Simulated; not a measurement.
# The vacancy V_N in GaN (F-43m) at charge −1, part 2 of 2

Aim: the structure, spin and electronic states of V_N in GaN (F-43m) with charge −1. The model is a cell of 36 host atoms with 1 N taken out.

Plane-wave PAW DFT, r2SCAN; relaxation and single points of a defect supercell at fixed charge in a uniform background.

So far: Set-up; Relaxation, r2SCAN.

### 2. Relaxation, r2SCAN (continued)

Level of this step: plane-wave PAW DFT, r2SCAN; relaxation of all atoms of a defect supercell at fixed charge in a uniform background; PAW set soft_1.

The steps of the relaxation:

| step | energy less that of the first step (eV) | largest force component (eV/Å) |
| --- | --- | --- |
| 1 | 0.0000 | 1.6678 |
| 2 | -1.0166 | 1.0664 |
| 3 | -1.4700 | 0.6400 |
| 4 | -1.6687 | 0.5621 |
| 5 | -1.6496 | 0.6482 |
| 6 | -1.7967 | 0.2525 |
| 7 | -1.8162 | 0.0948 |
| 8 | -1.8185 | 0.0377 |
| 9 | -1.8189 | 0.0111 |

Relaxation step 5 was tried and not accepted.

The atoms that moved most (Å, from the sites as typed, ahead of the random displacement, the mean shift of all atoms taken out):

| atom | dx | dy | dz | length |
| --- | --- | --- | --- | --- |
| Ga27 | 0.208 | -0.090 | 0.202 | 0.303 |
| Ga28 | -0.193 | 0.106 | 0.203 | 0.299 |
| Ga9 | 0.186 | 0.115 | -0.192 | 0.291 |
| Ga32 | -0.143 | -0.145 | -0.197 | 0.284 |
| N33 | -0.077 | -0.086 | -0.123 | 0.169 |
| N12 | -0.084 | 0.073 | 0.118 | 0.162 |
| N8 | 0.090 | 0.058 | -0.094 | 0.143 |
| N16 | 0.057 | -0.120 | -0.046 | 0.141 |

Final coordinates:

```xyz
35
Lattice="0.0000 4.4982 4.4982 6.7473 0.0000 6.7473 6.7473 6.7473 0.0000" Properties=species:S:1:pos:R:3 pbc="T T T"
Ga    0.0004    0.0039    0.0105
N     1.1282    1.1213    1.1444
Ga    2.2887    2.2193    0.0227
N     3.3352    3.4437    1.1061
Ga    4.4733    4.5349   -0.0254
N     5.6177    5.6339    1.1258
Ga    2.2299    0.0126    2.3063
N     3.4631    1.1796    3.2804
Ga    4.6832    2.3610    2.0580
N     5.6663    3.3769    3.3732
Ga    6.7630    4.5361    2.2811
N     7.7871    5.6929    3.4930
Ga    4.4976    0.0206    4.4607
N     5.6186    1.1139    5.6237
Ga    6.7495    2.1900    4.4360
N     7.9285    3.2510    5.5778
Ga    8.9575    4.4892    4.5023
N    10.1043    5.6481    5.5850
Ga    0.0104    2.2511    2.2597
N     1.1349    3.3911    3.3770
Ga    2.2480    4.5175    2.2531
N     3.4549    5.5733    3.4761
Ga    4.4835    6.7216    2.2833
N     5.5940    7.9066    3.3426
Ga    2.3119    2.2720    4.4586
N     3.3309    3.3536    5.6989
Ga    4.7050    4.4052    4.7012
Ga    6.5538    6.8507    4.7019
N     7.9135    7.9352    5.6103
Ga    4.4664    2.2055    6.7754
N     5.6015    3.3278    7.9038
Ga    6.6032    4.3508    6.5510
N     7.7938    5.5336    7.7502
Ga    8.9478    6.7266    6.7185
N    10.0807    7.8219    7.8868
```

The largest force component ends at 0.0111 eV/Å, within the tolerance of 0.02 eV/Å. The energy fell by 1.82 eV, counted from the randomly displaced start.

The atoms nearest to the centre after the run:

| atom | distance (Å) |
| --- | --- |
| Ga27 | 1.782 |
| Ga28 | 1.795 |
| Ga9 | 1.812 |
| Ga32 | 1.855 |
| N12 | 3.037 |
| N33 | 3.041 |
| N22 | 3.051 |
| N8 | 3.052 |

### 3. Single point

The relaxed structure is kept and the sampling changed to a 2×2×2 shifted mesh. This run also reports how far each state near the gap is spread.

The sampling is now a 2×2×2 shifted mesh.

qm1.point/input.yaml reads:

```yaml
crystal:
  checkpoint: "../qm1.relax.run"
  host: checkpoint
total_charge: -1
basis:
  ecutwfc: 500
  xc_grid: 2
hamiltonian:
  xc: r2scan
  pseudopotentials: { kind: paw, paw: { folder: soft_1 } }
kpoints:
  mp_grid: { grid: [2, 2, 2], shift: [0.5, 0.5, 0.5] }
scf:
  occupations: { method: fermi_dirac, width: 0.01 }
  max_iter: 100
output:
  forces: true
  eigenvalues: true
  charged_corrections:
    epsilon: 6.0
    static_epsilon: 10.56
    defect_position: [0.625, 0.416667, 0.416667]
  eigenstates: { localisation: true }
  populations: true
  band_densities: [{ bands: [v1, v1] }, { bands: [c1, c1] }]
  write_density: true
  write_potential: true
  volumetric_format: npy
  elf: true
checkpoint:
  read: "../qm1.relax.run"
  write: "../qm1.point.run"
  compress: false
  write_wavefunctions: false
  write_every: 100000
```

Started as:

```
> dft run input.yaml --threads 4 --pin off --max-ram 7536MiB --backend cpu --events-out ev --progress --plain --runs-dir out
```

Numbers of over 12 decimals in the logs are rounded to 6 here.

Log:

```text
[...]
crystal.checkpoint: the structure is that of <dir>, a `relax` run, at its step 9: its result, under r2scan at a charge of -1 e; 35 atoms read, 0 with a starting moment; crystal.structure_sha256 for this input is
[...]
Crystal: 35 atoms, lattice volume = 409.569 Å³
Basis set: ecut = 500 eV, 10411 PW (Γ), exchange–correlation on 96×144×144 points (8 copies of the dense FFT grid, shifted against one another)
Bands: 195, of which v1, the nominal top of the filled ones, is band 160 counted from 1 (159 counted from 0)
Symmetry: 1 space group operations
[...]
k-points: 4 of 8 (time reversal used)
[...]
Stability of the state it starts from, as read at its close in the unpolarized treatment: not read negative (Ritz values of 1 − χ₀K, real part plus size of imaginary part, from 1.1 to 1.5, by its mixing steps under no symmetry)
[...]
SCF iter   8: F=-74774.212910 eV  HF=-74774.212910 eV  |F-HF|=5.21e-9  |Δ(HF+E_count)|=   5.53e-8  Δρ=3.13e-6  dr2=3.03e-8  dr2_τ=2.82e-9  ethr=3.13e-11  ⟨swp⟩=9.0  Hψ=4839  notcnv=0
SCF 1 converged in 8 iterations: F = -74774.212910 eV  dr2 = 3.03e-8
[...]
SCF converged after 8 iterations
Free energy (F): -74774.212910 eV
[...]
Internal energy: -74774.212910 eV  (E = F + TS)
E sigma→0 (E₀):  -74774.212910 eV
Fermi energy:    11.845465 eV
[...]
--- Forces (eV/Å), atoms counted from 1 ---
  atom   1  Ga     0.04172638     0.00849015     0.01220191
  atom   2  N      0.00285917    -0.03996084    -0.02782357
  [... 5 atoms left out ...]
  atom   8  N      0.01281303     0.10361869     0.02318327
  atom   9  Ga    -0.17592028    -0.03781499    -0.16046946
  atom  10  N     -0.01229544    -0.03175073    -0.02519910
  [... 1 atom left out ...]
  atom  12  N      0.02760370    -0.07118494    -0.11256330
  [... 9 atoms left out ...]
  atom  22  N      0.05135462    -0.26665325    -0.18183974
  [... 3 atoms left out ...]
  atom  26  N      0.04609130    -0.11646548    -0.28733375
  atom  27  Ga    -0.23908915     0.01997357     0.25831315
  atom  28  Ga    -0.04719348     0.07646315    -0.16772190
  [... 3 atoms left out ...]
  atom  32  Ga    -0.14585418    -0.11357017     0.04115463
  atom  33  N      0.01491248     0.14327829     0.22212402
  [... 2 atoms left out ...]
  max |Σ_I F_I| component: 8.74e-4 eV/Å
--- Charged-cell corrections in eV (Makov–Payne, q = -1.000 e, ε = 6.000 of the electrons, 10.560 with the ions) ---
[...]
E_corr1          = +0.453130  (monopole, q²α_M/2εL)
  F Makov-Payne    = n/a  (the rows are of the electrons' constant alone; dft place-levels tells what screens the charge)
[...]
--- Band table (eV) ---
[...]
[... further k-points left out ...]
--- Löwdin populations: 35 sites ---
  site symbol       q [e]
     0     Ga     12.1835
     1      N      5.8199
  [... 5 atoms left out ...]
     7      N      5.7935
     8     Ga     12.4852
     9      N      5.8168
  [... 1 atom left out ...]
    11      N      5.7915
  [... 9 atoms left out ...]
    21      N      5.7929
  [... 3 atoms left out ...]
    25      N      5.8122
    26     Ga     12.4860
    27     Ga     12.4983
  [... 3 atoms left out ...]
    31     Ga     12.4965
    32      N      5.7918
  [... 2 atoms left out ...]
  spilling = 0.001708 (of n_electrons = 320.000000)
--- Band densities, each state counted as filled ---
  window                                       electrons  max residual (eV)  cut levels
  bands: [v1, v1]                               2.000000             1.4e-9           0
  bands: [c1, c1]                               2.000000             2.5e-4           0
```

The job ended after 40 s (4 threads of Arm Neoverse V1, shared host; peak memory 2.2 GiB).

The column dr2 measures how far the density is from self-consistency, as an energy; F and HF (Harris–Foulkes) agree once it is small.

Under r2SCAN at a 2×2×2 shifted mesh the largest force component on this structure is 0.29 eV/Å, so it isn't at rest in these settings.

States next to the filling edge at the first k-point, on the run's own zero (eigenstates.tsv). The participation number counts the atoms that a state is spread over, of 35; bands count from 0.

| spin | band | energy (eV) | occupation | participation | largest share on | share |
| --- | --- | --- | --- | --- | --- | --- |
| both | 154 | 8.389 | 2.00 | 20.0 | N31 | 0.08 |
| both | 155 | 8.498 | 2.00 | 24.6 | N22 | 0.06 |
| both | 156 | 8.613 | 2.00 | 19.2 | N18 | 0.09 |
| both | 157 | 8.870 | 2.00 | 20.3 | N18 | 0.08 |
| both | 158 | 9.038 | 2.00 | 19.8 | N6 | 0.08 |
| both | 159 | 11.302 | 2.00 | 10.8 | Ga9 | 0.15 |
| both | 160 | 12.594 | 0.00 | 31.1 | Ga32 | 0.07 |
| both | 161 | 12.970 | 0.00 | 13.1 | Ga28 | 0.15 |
| both | 162 | 13.287 | 0.00 | 18.1 | Ga27 | 0.12 |
| both | 163 | 13.966 | 0.00 | 24.1 | Ga32 | 0.09 |
| both | 164 | 14.525 | 0.00 | 30.2 | Ga7 | 0.06 |

Under r2SCAN at the first k-point of a 2×2×2 shifted mesh, the highest filled state is spread over 11 of 35 atoms, and the lowest empty one, 1.29 eV above it, is spread over 31 of 35 atoms.

Löwdin populations of the atoms near the centre, and their excess over far atoms of the same element, which can also hold differences between inequivalent host sites (the log counts sites from 0):

| atom | distance from the centre (Å) | electrons | excess |
| --- | --- | --- | --- |
| Ga27 | 1.78 | 12.486 | 0.294 |
| Ga28 | 1.80 | 12.498 | 0.306 |
| Ga9 | 1.81 | 12.485 | 0.293 |
| Ga32 | 1.85 | 12.496 | 0.304 |
| N12 | 3.04 | 5.791 | -0.027 |
| N33 | 3.04 | 5.792 | -0.026 |
| N22 | 3.05 | 5.793 | -0.025 |
| N8 | 3.05 | 5.794 | -0.024 |

Smooth density of the highest filled band in the bc plane at fractional x = 0.625, through the centre, with atoms of N and Ga within 0.45 Å of it.

Ten even steps from '_' (0.00 Å⁻³) to '@' (0.16 Å⁻³), each cell a mean:
```
______________________________________________..______
______________________________________________________
______________________________________________________
..__________________....____________________________..
----________________..==::__________________________..
..----++..________::++==..____________________________
____==@@--__________==%%--____________________________
____..::..____....____..::____________________________
____________....__....________________________________
____________..--::..--::______________________________
____________..--==++==--..____________________________
______________..::====--..____________________________
__________________........____________________________
______________________________________________________
__________________________....________________________
__________________..::::::::::::..____________________
__________________..::------==--::..__________________
____________________..::--------::..__________________
________________________..::::::..____________________
____________________..________________..______________
____________________==++::__________::**--____________
____________________..%%##..________::%%**____________
____________________..--....__________....==::________
____________________..::::________________::::..______
```
Columns run along b (9.5 Å), rows up along c (9.5 Å). Atoms in or near the plane, at fractional coordinates: N at (0.08, 0.09), N at (0.10, 0.41), N at (0.08, 0.75), N at (0.42, 0.07), Ga at (0.33, 0.64), N at (0.41, 0.76), N at (0.75, 0.08), N at (0.74, 0.41), N at (0.75, 0.74).

Smooth density of the lowest empty band in the bc plane at fractional x = 0.625, through the centre, with atoms of N and Ga within 0.45 Å of it.

Values in units of 1e-2 Å⁻³, 13 rows by 16 columns, each cell a mean:
```
0.2 0.1 0.1 0.2 0.3 0.5 0.4 0.5 0.3 0.3 0.4 0.2 0.2 0.3 0.2 0.3
0.3 0.2 0.1 0.1 0.1 0.4 0.7 0.3 0.2 0.2 0.2 0.2 0.1 0.1 0.1 0.2
1.2 1.6 0.2 0.1 0.1 1.0 3.6 1.4 0.1 0.1 0.2 1.1 0.8 0.1 0.1 0.1
0.5 2.9 1.1 0.1 0.2 0.5 3.9 2.6 0.2 0.1 0.1 1.4 2.5 0.6 0.1 0.1
0.2 0.3 0.3 0.3 0.7 0.8 0.8 0.5 0.2 0.2 0.3 0.2 0.4 0.2 0.2 0.3
0.2 0.1 0.3 0.8 1.6 1.9 2.6 1.8 0.7 0.3 0.2 0.2 0.3 0.3 0.4 0.4
0.7 1.5 0.6 1.1 2.0 1.6 1.6 2.5 2.1 0.6 0.7 1.4 0.6 0.7 1.0 0.6
1.4 5.9 6.8 0.9 3.6 3.8 1.1 1.3 3.4 2.6 1.1 6.3 5.0 1.1 1.8 1.6
1.1 1.2 3.0 0.6 2.8 5.7 3.7 1.0 2.5 4.1 1.9 1.2 2.4 0.8 1.3 2.1
0.8 0.3 0.1 0.1 0.7 2.3 2.9 1.4 0.8 1.8 1.6 0.4 0.1 0.1 0.4 0.9
0.3 0.4 0.1 0.1 0.1 0.4 0.8 0.4 0.2 0.2 0.2 0.5 0.3 0.1 0.1 0.1
1.2 2.8 0.8 0.0 0.1 0.7 4.5 2.5 0.2 0.1 0.1 2.1 2.7 0.2 0.1 0.1
0.2 0.9 0.7 0.1 0.2 0.2 1.8 2.4 0.3 0.1 0.1 0.4 1.9 0.6 0.1 0.2
```
Columns run along b (9.5 Å), rows up along c (9.5 Å). Atoms in or near the plane, at fractional coordinates: N at (0.08, 0.09), N at (0.10, 0.41), N at (0.08, 0.75), N at (0.42, 0.07), Ga at (0.33, 0.64), N at (0.41, 0.76), N at (0.75, 0.08), N at (0.74, 0.41), N at (0.75, 0.74).

Electrostatic potential energy in the bc plane at fractional x = 0.625, through the centre, with atoms of N and Ga within 0.45 Å of it. With pseudopotentials it is smooth inside the atoms' cores, unlike the true potential.

Ten even steps from '_' (-40 eV) to '@' (13 eV), each cell a mean:
```
%%##@@@@@@@@%%##%%####@@@@@@@@##%%@@%%##@@@@@@@@%%%%@@
####%%@@@@@@@@%%######%%@@@@@@%%##%%%%##%%@@@@@@@@####
##%%%%@@@@@@@@@@%%%%%%@@@@@@@@@@@@%%####%%@@@@@@@@@@%%
%%##%%@@@@@@@@@@@@####%%@@@@@@@@@@@@%%%%@@@@@@@@@@@@@@
++..--##@@@@@@@@@@++..::**@@@@@@@@@@**--==%%@@@@@@@@@@
++____::%%@@%%%%@@**..__..##@@@@@@@@**..__::%%@@@@@@@@
%%==__..**%%######%%++....++%%####%%%%--____++%%%%##%%
##%%##**##%%%%@@@@%%%%##**##%%########%%++==**%%####%%
%%##@@@@@@%%%%@@@@@@%%%%@@@@@@##%%@@####@@@@@@@@##%%@@
%%##%%@@@@@@%%%%@@@@@@##@@@@@@%%########%%@@@@@@%%####
####%%@@@@@@@@%%##%%####@@@@@@@@@@%%##%%@@@@@@@@@@@@%%
%%%%%%@@@@@@@@@@@@%%%%%%@@@@@@@@@@@@%%%%@@@@@@@@@@@@@@
%%==--**@@@@@@@@@@@@@@@@@@@@@@@@@@@@++--++%%@@@@@@@@@@
%%::____++@@@@@@@@@@@@@@@@@@@@@@@@@@==____==@@@@%%@@@@
%%**..__::%%@@%%%%%%@@@@@@@@@@%%%%@@##::__..##%%######
##%%##==++%%%%######%%@@@@@@%%######%%%%++==##%%##%%%%
%%##@@@@@@@@@@####%%##%%@@@@%%########@@@@@@@@@@##%%@@
####%%@@@@@@@@%%########@@@@@@%%######%%@@@@@@@@@@####
##%%%%@@@@@@@@@@@@%%##%%@@@@@@@@%%%%%%%%@@@@@@@@@@@@%%
%%##%%@@@@@@@@@@@@@@%%%%@@@@@@@@@@@@%%%%@@@@@@@@@@@@@@
++::--##@@@@@@@@@@##--==##@@@@@@@@@@**--==##@@@@@@@@@@
**..__..##@@@@@@@@##..__..##@@@@@@@@**..__::##@@@@@@@@
%%==..__++%%######%%==____==%%%%##%%%%==____==%%######
##%%##++##%%########%%**==++%%########%%**==**%%####%%
```
Columns run along b (9.5 Å; values clipped at the 3rd and 97th percentile), rows up along c (9.5 Å). Atoms in or near the plane, at fractional coordinates: N at (0.08, 0.09), N at (0.10, 0.41), N at (0.08, 0.75), N at (0.42, 0.07), Ga at (0.33, 0.64), N at (0.41, 0.76), N at (0.75, 0.08), N at (0.74, 0.41), N at (0.75, 0.74).

From the caveats of place-levels on the r2SCAN run of this state at a 2×2×2 shifted mesh, each cut to its opening words:

- charge −1: a band-filling correction moves a carrier to the host's band edge, which changes its energy by -0.009 eV
- charge −1: the host's ions (past the first shell or, of a walk that freed a part, those that it held) aren't shown at rest: they stand up to 0.169 Å off their sites, 0.61 [...]

### 4. Results

| Quantity | Value |
| --- | --- |
| charge | −1 |
| total moment | none, the run has no spin polarisation |
| energy gained in the first finished relaxation of this state as set up | 1.82 eV, from the randomly displaced start |
| largest displacement from the ideal sites | 0.30 Å |
| atoms nearest to the centre | Ga 1.78, Ga 1.80, Ga 1.81, Ga 1.85, N 3.04, N 3.04, N 3.05, N 3.05 Å |
| highest filled state at the first k-point | spread over 11 of 35 atoms |
| lowest empty state at the first k-point | 1.29 eV above it, spread over 31 of 35 atoms |

**Reading.** At charge −1 the cell relaxes by 1.82 eV from its start (a figure that depends in part on that start) in its first finished relaxation; after the last one (r2SCAN) atoms stand up to 0.30 Å from the ideal sites; at the first k-point the highest filled state is spread over 11 of 35 atoms and the lowest empty one lies 1.29 eV above it. place-levels (r2SCAN) holds charge −1 at 0 μB, and puts (0/−1) at 2.67 eV (with band filling) above the valence top, with a gap of 2.16 eV. The energy fell by 1.819 eV from the randomly displaced start; against the sites as typed, Ga27 ends farthest off, by 0.30 Å, once the mean shift is taken out. Against a neutral run at the same places, place-levels reads the difference in charge as narrow (0.90 Å where it is widest against the cell, wide from 0.90 Å); the carrier so read can be that of either run. Under r2SCAN at a 2×2×2 shifted mesh, the place-levels run that reads this state adds a band-filling term of -0.01 eV, which it does where it finds carriers beyond a band edge of the host. Limits: the images are only 6.4 Å apart; r2SCAN makes the gap too small and tends to spread out bound carriers; force components of up to 0.29 eV/Å remain in a run at the final settings.

[Logs are printed without paths, hosts, clocks, repeated set-up lines and the standing remarks that a program may print on its own settings, such as how far it seeks lower states.]

[Hosts, paths, dates, database ids (printed as entryN), source tags and the programs' standing remarks are cut or masked in the printed files.]

[A defect's name tells the site on which it was built; relaxed atoms can leave that site.]

[For some hosts the program warned that the k-mesh of the response run may be too coarse for force constants and the static dielectric constant; such warnings are not shown here.]
